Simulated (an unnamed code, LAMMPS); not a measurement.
# Localised basis functions on Li+ BF4- in ethyl methyl carbonate and dimethoxyethane at 350 K (190 atoms)

Aim: test how closely localised support functions follow the reference on Li+ BF4- in ethyl methyl carbonate and dimethoxyethane at 350 K (190 atoms), and at what cost. A setting counts as converged where the r.m.s. difference of forces stays under 1 % of the r.m.s. force.

Program: the unnamed code. Level of theory: Kohn-Sham DFT, PBE+D4, PAW (set soft_2), plane waves. Results are calculated unless marked as measured.

## (1) The starting structure

The cell holds 190 atoms: 48 C, 32 O, 104 H, 1 B, 4 F and 1 Li. Its edges and angles: a = 12.894 Å, b = 12.894 Å, c = 12.894 Å, α = 90.0°, β = 90.0°, γ = 90.0°. 8 ethyl methyl carbonate, 4 dimethoxyethane, 1 Li+, 1 BF4- placed at random, at 0.997 g/cm³; overlaps pushed apart, then 10 ps at 550 K with stiff harmonic cages for PF6 and BF4 with UFF radii; Joung-Cheatham ions (J. Phys. Chem. B 112, 9020 (2008)); MMFF94 bonds, angles, torsions, charges and radii (Halgren, J. Comput. Chem. 17, 490 (1996)) in harmonic and 12-6 forms; charges of ions scaled by 0.8. Snapshot after 30 ps at 350 K and fixed volume.

Before any run, some limits are plain. The network of contacts between molecules at the start is that of the classical potential that made the cell, and needn't be the one that DFT or experiment would give. The density was typed from a rule of thumb and may lie off the real one at this temperature. Only the Γ point is sampled, in a cell whose shortest periodic width is 13 Å.

## (2) How the cell was made

A classical potential supplies the starting structure, since it reaches far longer times than DFT.

This step: classical MD, stiff harmonic cages for PF6 and BF4 with UFF radii; Joung-Cheatham ions (J. Phys. Chem. B 112, 9020 (2008)); MMFF94 bonds, angles, torsions, charges and radii (Halgren, J. Comput. Chem. 17, 490 (1996)) in harmonic and 12-6 forms; charges of ions scaled by 0.8 (LAMMPS 22 Jul 2025 - Update 4).

The input, in.lmp:

```
# Li+ BF4- in ethyl methyl carbonate and dimethoxyethane
units real
atom_style full
boundary p p p
bond_style harmonic
angle_style harmonic
dihedral_style opls
improper_style harmonic
special_bonds lj 0 0 0.5 coul 0 0 0.75
read_data data.lmp
neigh_modify delay 0 every 1 check yes one 4000
comm_modify cutoff 12.0
timestep 0.5
thermo_style custom step time temp pe press density
thermo_modify norm yes
# push overlapping molecules apart
pair_style soft 2.6
pair_coeff * * 0.0
variable a equal ramp(1,60)
fix ad all adapt 1 pair soft a * * v_a
velocity all create 550 60684 mom yes dist gaussian
fix lim all nve/limit 0.03
fix lan all langevin 550 550 50 60685 zero yes
thermo 1000
run 3000 post no
unfix ad
pair_style lj/cut/coul/long 9.0
pair_modify mix arithmetic tail yes
pair_coeff 1 1 0.0678 3.3680   # C
pair_coeff 2 2 0.0763 3.0430   # O
pair_coeff 3 3 0.0216 2.5400   # H
pair_coeff 4 4 0.0678 3.4070   # C
pair_coeff 5 5 0.0763 2.9870   # O
pair_coeff 6 6 0.1800 3.6375   # B
# [... 20 lines left out ...]
compute msd all msd com yes
thermo 7500
fix md all nvt temp 350 350 100
run 30000 post no
print "== T350: mean square displacement over the hold $(c_msd[4]:%.2f) A^2"
unfix md
uncompute msd
write_dump all custom T350.dump id type xs ys zs modify sort id
```

On the command line:

```console
$ lmp -in in.lmp -log none -nocite
```

Numbers of over 12 decimals in the logs are rounded to 6 here.

What it wrote:

```text
LAMMPS (22 Jul 2025 - Update 4)
Reading data file ...
  orthogonal box = (0 0 0) to (12.89394 12.89394 12.89394)
  190 atoms
  orthogonal box = (0 0 0) to (12.89394 12.89394 12.89394)
  182 bonds
  288 angles
  236 dihedrals
  8 impropers
WARNING: Bond/angle/dihedral extent > half of periodic box length
   Step          Time           Temp          PotEng         Press         Density
         0   0              550            0.4070946      2020.9616      0.99699925
      1000   500            518.13904      1.8870165      15334.392      0.99699925
      2000   1000           456.12241      1.667227       11691.429      0.99699925
[... 46 lines left out ...]
WARNING: Bond/angle/dihedral extent > half of periodic box length
   Step          Time           Temp          PotEng         Press         Density
[... 2 lines left out ...]
     30000   29000          380.18755     -1.4025635      3867.5055      0.99699925
     37500   36500          365.35151     -1.487527       4234.2195      0.99699925
     45000   44000          305.18477     -1.4127752     -1667.0886      0.99699925
     47000   46000          336.35384     -1.4220884      5533.2356      0.99699925
WARNING: Bond/angle/dihedral extent > half of periodic box length
== T350: mean square displacement over the hold 30.58 A^2
```

The input also reads data.lmp (atoms, bonds and types; not printed here).

## (3) Plane-wave single point

The first run uses the default basis; a harder plane-wave run follows as the reference for the support functions.

The input, input.yaml:

```yaml
crystal:
  lattice:
    - [12.89394, 0.0, 0.0]
    - [0.0, 12.89394, 0.0]
    - [0.0, 0.0, 12.89394]
  atoms:
    - { symbol: C, position: [0.20435, 0.19226, 0.1576] }
    - { symbol: O, position: [0.14986, 0.28863, 0.13442] }
    - { symbol: C, position: [0.21278, 0.37948, 0.16083] }
    - { symbol: C, position: [0.16812, 0.46518, 0.09585] }
    - { symbol: O, position: [0.22025, 0.5586, 0.09343] }
    - { symbol: C, position: [0.21428, 0.61211, 0.19627] }
    - { symbol: H, position: [0.14877, 0.13813, 0.18878] }
    - { symbol: H, position: [0.24074, 0.1654, 0.08692] }
    - { symbol: H, position: [0.26997, 0.21089, 0.20648] }
    - { symbol: H, position: [0.29272, 0.36696, 0.13603] }
    - { symbol: H, position: [0.21041, 0.39622, 0.24133] }
    - { symbol: H, position: [0.16322, 0.44252, 0.0135] }
    - { symbol: H, position: [0.08995, 0.47977, 0.11985] }
    - { symbol: H, position: [0.27182, 0.67571, 0.19836] }
    - { symbol: H, position: [0.22602, 0.56278, 0.26291] }
    - { symbol: H, position: [0.13487, 0.64396, 0.20995] }
    - { symbol: C, position: [0.57009, 0.86079, 0.84914] }
    - { symbol: O, position: [0.51408, 0.85269, 0.94207] }
    - { symbol: C, position: [0.4097, 0.88349, 0.92431] }
    - { symbol: C, position: [0.3579, 0.88458, 0.02837] }
    - { symbol: O, position: [0.37245, 0.98164, 0.08159] }
    - { symbol: C, position: [0.47276, 0.97703, 0.13947] }
    - { symbol: H, position: [0.54044, 0.80446, 0.79457] }
    - { symbol: H, position: [0.56513, 0.93795, 0.81767] }
    - { symbol: H, position: [0.64964, 0.82968, 0.86273] }
    - { symbol: H, position: [0.36055, 0.82671, 0.87368] }
    - { symbol: H, position: [0.40586, 0.95721, 0.88036] }
    - { symbol: H, position: [0.27248, 0.89022, 0.02217] }
    - { symbol: H, position: [0.37164, 0.8165, 0.07006] }
    - { symbol: H, position: [0.45742, 0.02131, 0.20723] }
    - { symbol: H, position: [0.54116, 0.9941, 0.09075] }
    - { symbol: H, position: [0.47847, 0.90051, 0.17823] }
    [... 152 atom lines left out ...]
    - { symbol: B, position: [0.40755, 0.24186, 0.74329] }
    - { symbol: F, position: [0.32671, 0.31292, 0.76699] }
    - { symbol: F, position: [0.47224, 0.32024, 0.70222] }
    - { symbol: F, position: [0.38092, 0.19662, 0.64428] }
    - { symbol: F, position: [0.4668, 0.18212, 0.80539] }
    - { symbol: Li, position: [0.33552, 0.45191, 0.73441] }
kpoints:
  mp_grid: { grid: [1, 1, 1] }
hamiltonian:
  xc: pbe
  dispersion: d4
scf:
  occupations: { method: fixed }
output:
  forces: true
  stress: true
  populations: true
  dos:
    method: { smearing: { sigma: 0.08 } }
    de: 0.1
    projected: { site_lists: { B: [B], C: [C], F: [F], H: [H], Li: [Li] } }
  eigenvalues: true
  write_density: true
  write_potential: true
  volumetric_format: npy
  elf: true
```

On the command line:

```console
$ dft run input.yaml --threads 8 --pin off --max-ram 15872MiB --backend cpu --events-out ev --progress --plain --runs-dir out
```

What it wrote:

```text
Engine: dft, x86_64-unknown-linux-gnu
Pseudopotentials: kind: paw
Pseudopotential: C, paw, valence charge 4, recommended cutoff 420 eV (normal), C.paw
Pseudopotential: O, paw, valence charge 6, recommended cutoff 420 eV (normal), O.paw
Pseudopotential: H, paw, valence charge 1, recommended cutoff 420 eV (normal), H.paw
Pseudopotential: B, paw, valence charge 3, recommended cutoff 420 eV (normal), B.paw
Pseudopotential: F, paw, valence charge 7, recommended cutoff 420 eV (normal), F.paw
Pseudopotential: Li, paw, valence charge 3, recommended cutoff 420 eV (normal), Li.paw
[... 5 lines on functional and potentials left out ...]
Crystal: 190 atoms, lattice volume = 2143.665 Å³
Basis set: ecut = 420 eV, 41923 PW (Γ), exchange–correlation on 180×180×180 points (8 copies of the dense FFT grid, shifted against one another)
Bands: 451, of which v1, the nominal top of the filled ones, is band 261 counted from 1 (260 counted from 0)
Symmetry: 1 space group operations
Space group: P1 (ITA 1), of the structure as read, at distance tolerance 1.3e-4 Å
k-points: 1
[... 13 lines on functional and potentials left out ...]
Initial density: superposition of atomic densities (neutral atoms: chi_scale 0, normalization atom), corrected by the library's trained network
Initial wavefunctions: pseudopotential atomic-orbital guess
Functional: x = pbe(κ = 0.804, μ = 0.219515), c = pbe(β = 0.066725)
SCF iter   1: F=—  HF=-35451.220268 eV  |F-HF|=—  |Δ(HF+E_count)|=         —  Δρ=4.80e-3  dr2=5.82e-1  ethr=1.77e-3  ⟨swp⟩=5.0  Hψ=1576  notcnv=0  defer=188
preconditioner: auto → Resta (q_TF=auto, 2.156 Å⁻¹)  ε∞=2.3  [insulator: Δε(μ)=4.850 eV  Ē_g=15.919 eV  n_scr=364 (ndim 8)  ℏωp=17.9 eV  f_vac=0.299  ε∞_Penn≈2.3]
SCF iter   2: F=—  HF=-35451.124951 eV  |F-HF|=—  |Δ(HF+E_count)|=   9.53e-2  Δρ=2.49e-3  dr2=1.30e-1  ethr=1.12e-4  ⟨swp⟩=2.0  Hψ=600  notcnv=0  defer=187
SCF iter   3: F=—  HF=-35451.129631 eV  |F-HF|=—  |Δ(HF+E_count)|=   4.68e-3  Δρ=1.27e-3  dr2=4.31e-2  ethr=2.48e-5  ⟨swp⟩=3.0  Hψ=514  notcnv=0  defer=188
SCF iter   4: F=—  HF=-35451.126980 eV  |F-HF|=—  |Δ(HF+E_count)|=   2.65e-3  Δρ=4.55e-4  dr2=5.50e-3  ethr=8.26e-6  ⟨swp⟩=3.0  Hψ=531  notcnv=0  defer=188
SCF iter   5: F=—  HF=-35451.126485 eV  |F-HF|=—  |Δ(HF+E_count)|=   4.95e-4  Δρ=2.45e-4  dr2=1.33e-3  ethr=1.05e-6  ⟨swp⟩=2.0  Hψ=757  notcnv=0  defer=188
SCF iter   6: F=—  HF=-35451.126208 eV  |F-HF|=—  |Δ(HF+E_count)|=   2.78e-4  Δρ=8.78e-5  dr2=1.62e-4  ethr=2.55e-7  ⟨swp⟩=2.0  Hψ=531  notcnv=0  defer=188
SCF iter   7: F=—  HF=-35451.126168 eV  |F-HF|=—  |Δ(HF+E_count)|=   3.93e-5  Δρ=3.01e-5  dr2=1.93e-5  ethr=3.11e-8  ⟨swp⟩=2.0  Hψ=530  notcnv=0  defer=186
SCF iter   8: F=—  HF=-35451.126264 eV  |F-HF|=—  |Δ(HF+E_count)|=   9.62e-5  Δρ=1.81e-5  dr2=6.29e-6  ethr=3.69e-9  ⟨swp⟩=2.0  Hψ=531  notcnv=0  defer=181
SCF iter   9: F=—  HF=-35451.126263 eV  |F-HF|=—  |Δ(HF+E_count)|=   1.38e-6  Δρ=4.57e-6  dr2=4.53e-7  ethr=1.21e-9  ⟨swp⟩=2.0  Hψ=526  notcnv=0  defer=182
SCF iter  10: F=-35451.126263 eV  HF=-35451.126263 eV  |F-HF|=3.81e-8  |Δ(HF+E_count)|=   3.46e-8  Δρ=1.94e-6  dr2=7.88e-8  ethr=1.92e-11  ⟨swp⟩=25.0  Hψ=4479  notcnv=0
SCF 1 converged in 10 iterations: F = -35451.126263 eV  dr2 = 7.88e-8
  greatest PAW one-centre occupation: 1.000 electrons in one spin orbital (limit 2), on the Li atom at site 189 (counted from 0), in its partial waves of l = 0
WARN: The input density's exchange-correlation potential varies sharply where the density is thin. Do not read a vacuum level from v_tot or v_xc, or from such a field of the output density. On a cell that repeats whose density bears no net charge and no dipole along the vacuum's axis use v_es (v_loc + v_h of the components); [...]
SCF converged after 10 iterations
Free energy (F): -35451.126263 eV
Harris-Foulkes:  -35451.126263 eV  (|F-HF|=3.81e-8)
Internal energy: -35451.126263 eV  (E = F + TS)
E sigma→0 (E₀):  -35451.126263 eV
Fermi energy:    -1.148037 eV
--- Per-component energies (eV) ---
  E_band       = -4742.491690
  E_kinetic    = 12345.036774
  E_local      = -45877.800704  (includes V_loc(G=0)·N_el)
  E_nonlocal   = 3295.599363
  E_hartree    = 17419.554820
  E_xc         = -5947.477029
  E_vxc        = -7509.685214  (∫ρ·V_xc dr)
  E_paw        = -10797.574346  (= ΣΔE_a)
  E_vpaw       = -1834.690208  (= ΣTr[D̂ρ^β])
  E_aug_tail   = -0.058137  (compensation charges beyond the density's cutoff)
  E_ewald      = -5880.872042
  E_disp       = -7.534962  (pairwise vdW)
  E_smearing   = -0.000000  (= −TS)
  E_closure    = 0.000000  (closes the sum)
  Σ components = -35451.126263   (vs F -35451.126263, Δ=0.00e0)
--- Forces (eV/Å), atoms counted from 1 ---
  atom   1  C     -0.06787620     1.52664411    -0.66467244
  atom   2  O      0.59332739     0.35988240     0.67028066
  atom   3  C     -0.42955162    -1.25698174    -2.01291727
  atom   4  C     -0.54665170    -0.16783715    -1.02323515
  atom   5  O      1.16756001     1.83818232     2.22202548
  atom   6  C     -0.59833839     0.22383564    -0.97592396
  atom   7  H     -0.09405454    -0.44608817     0.29519923
  atom   8  H     -0.05645838    -0.57185295    -0.59383562
  atom   9  H      0.13884632    -0.28875376     0.91079655
  atom  10  H      0.36244769    -0.07726208     0.09446131
  atom  11  H     -0.07002998     0.10042301     1.42987924
  atom  12  H      0.10069481    -0.43747408     0.12253763
  atom  13  H     -1.26690093    -0.00886412     0.38218058
  atom  14  H     -0.32417587    -0.36241504    -0.26207327
[...]
atom 189  F     -0.92675512    -0.83615218     1.37813129
  atom 190  Li     0.03475168    -0.00608097    -0.42891804
  max |Σ_I F_I| component: 2.25e-4 eV/Å
--- Stress (GPa, compression-positive) ---
        0.445729       0.192588       0.242477
        0.192587       2.501917       0.288363
        0.242476       0.288365       1.804362
  P = ⅓ Tr σ = 1.5840 GPa (15.840 kbar)
--- Band table (eV) ---
  k-point 0: bands = ["-44.7248", "-25.2800", "-24.5889", "-24.5728", [... 435 levels ...], "10.4156", "10.4380", "10.4663", "10.5235", "10.5491", "10.5755", "10.5973", "10.6186", "10.6802", "10.7113", "10.7211", "10.7574"]
--- Löwdin populations: 190 sites ---
  site symbol       q [e]
     0      C      4.2295
     1      O      6.3741
     2      C      4.0752
[...]
189     Li      2.2161
  spilling = 0.013451 (of n_electrons = 522.000000)
```

Wall time 21 s (8 threads of Intel Xeon Platinum 8488C (Sapphire Rapids), shared host); peak memory 3 GiB; 2.4 min of CPU time.

The program notes that the exchange-correlation potential is rough where the density is thin.

The run gave:

| Property | Result |
| --- | --- |
| free energy | -35451.1263 eV |
| free energy per atom | -186.5849 eV/atom |
| SCF cycles | 10 |
| pressure | 1.584 GPa |
| r.m.s. force component | 1.006 eV/Å |
| longest force | 4.971 eV/Å |
| Fermi energy | -1.148 eV |
| gap (highest filled to lowest empty level) | 4.523 eV |
| spilling of the projection | 0.01345 |

The r.m.s. force component of 1.0 eV/Å and the pressure of 1.6 GPa set the scale for the differences below.

## (4) Plane waves at 750 eV (750 eV)

A harder cutoff gives the support functions a reference with less basis error.

input.yaml, the sections that differ from step 3:

```yaml
output:
  forces: true
  eigenvalues: true
basis:
  ecutwfc: "750 eV"
# crystal, kpoints, hamiltonian, scf: as in step 3
```

What it wrote:

```text
[...]
Crystal: 190 atoms, lattice volume = 2143.665 Å³
Basis set: ecut = 750 eV, 99873 PW (Γ), exchange–correlation on 240×240×240 points (8 copies of the dense FFT grid, shifted against one another)
Bands: 451, of which v1, the nominal top of the filled ones, is band 261 counted from 1 (260 counted from 0)
Symmetry: 1 space group operations
[...]
k-points: 1
[...]
SCF iter   1: F=—  HF=-35451.945158 eV  |F-HF|=—  |Δ(HF+E_count)|=         —  Δρ=4.92e-3  dr2=5.87e-1  ethr=1.77e-3  ⟨swp⟩=5.0  Hψ=1577  notcnv=0  defer=187
[...]
SCF iter   3: F=—  HF=-35451.844578 eV  |F-HF|=—  |Δ(HF+E_count)|=   1.95e-3  Δρ=1.30e-3  dr2=4.38e-2  ethr=2.51e-5  ⟨swp⟩=3.0  Hψ=514  notcnv=0  defer=39
automatic band count: iteration 3 solves 302 bands in place of 451: the levels show a gap, and the empty bands left out lie too high to hold charge; the band table lists the bands solved (type scf.n_extra_bands for more)
SCF iter   4: F=—  HF=-35451.841544 eV  |F-HF|=—  |Δ(HF+E_count)|=   3.03e-3  Δρ=4.60e-4  dr2=5.56e-3  ethr=8.39e-6  ⟨swp⟩=3.0  Hψ=531  notcnv=0  defer=39
SCF iter   5: F=—  HF=-35451.841090 eV  |F-HF|=—  |Δ(HF+E_count)|=   4.54e-4  Δρ=2.45e-4  dr2=1.33e-3  ethr=1.07e-6  ⟨swp⟩=3.0  Hψ=610  notcnv=0  defer=39
[...]
SCF iter   9: F=—  HF=-35451.840802 eV  |F-HF|=—  |Δ(HF+E_count)|=   1.38e-6  Δρ=4.52e-6  dr2=4.56e-7  ethr=1.24e-9  ⟨swp⟩=3.0  Hψ=528  notcnv=0  defer=35
SCF iter  10: F=-35451.840802 eV  HF=-35451.840802 eV  |F-HF|=3.56e-8  |Δ(HF+E_count)|=   5.14e-8  Δρ=1.88e-6  dr2=7.51e-8  ethr=1.92e-11  ⟨swp⟩=16.0  Hψ=1526  notcnv=0
SCF 1 converged in 10 iterations: F = -35451.840802 eV  dr2 = 7.51e-8
[...]
SCF converged after 10 iterations
Free energy (F): -35451.840802 eV
[...]
Internal energy: -35451.840802 eV  (E = F + TS)
E sigma→0 (E₀):  -35451.840802 eV
Fermi energy:    -1.148991 eV
[...]
Σ components = -35451.840802   (vs F -35451.840802, Δ=0.00e0)
--- Forces (eV/Å), atoms counted from 1 ---
  atom   1  C     -0.06287052     1.52026662    -0.66340854
  atom   2  O      0.59272754     0.35891410     0.66994269
  atom   3  C     -0.42043995    -1.25885504    -2.00496654
  atom   4  C     -0.55560582    -0.16421380    -1.03078272
[...]
atom 190  Li     0.03453773    -0.00536116    -0.42851338
  max |Σ_I F_I| component: 2.25e-4 eV/Å
--- Band table (eV) ---
[...]
```

It took 24 s on 8 threads; peak memory 6.3 GiB.

Forces differ from the reference by 5.5 meV/Å r.m.s., 0.54 % of their size, within a tolerance of 1 %; the energy by -3.8 meV/atom.

(Part 1 of 4 ends here.)

[Logs are printed without paths, hosts, clocks, repeated set-up lines and the standing remarks that a program may print on its own settings, such as how far it seeks lower states.]

[Hosts, paths, dates, database ids (printed as entryN), source tags and the programs' standing remarks are cut or masked in the printed files.]

[The MMFF94 radii named for the starting cell were scaled by 0.96; in molecules described by MMFF94, hydrogen bound to N, O or S took a small fixed 12-6 site in their place.]
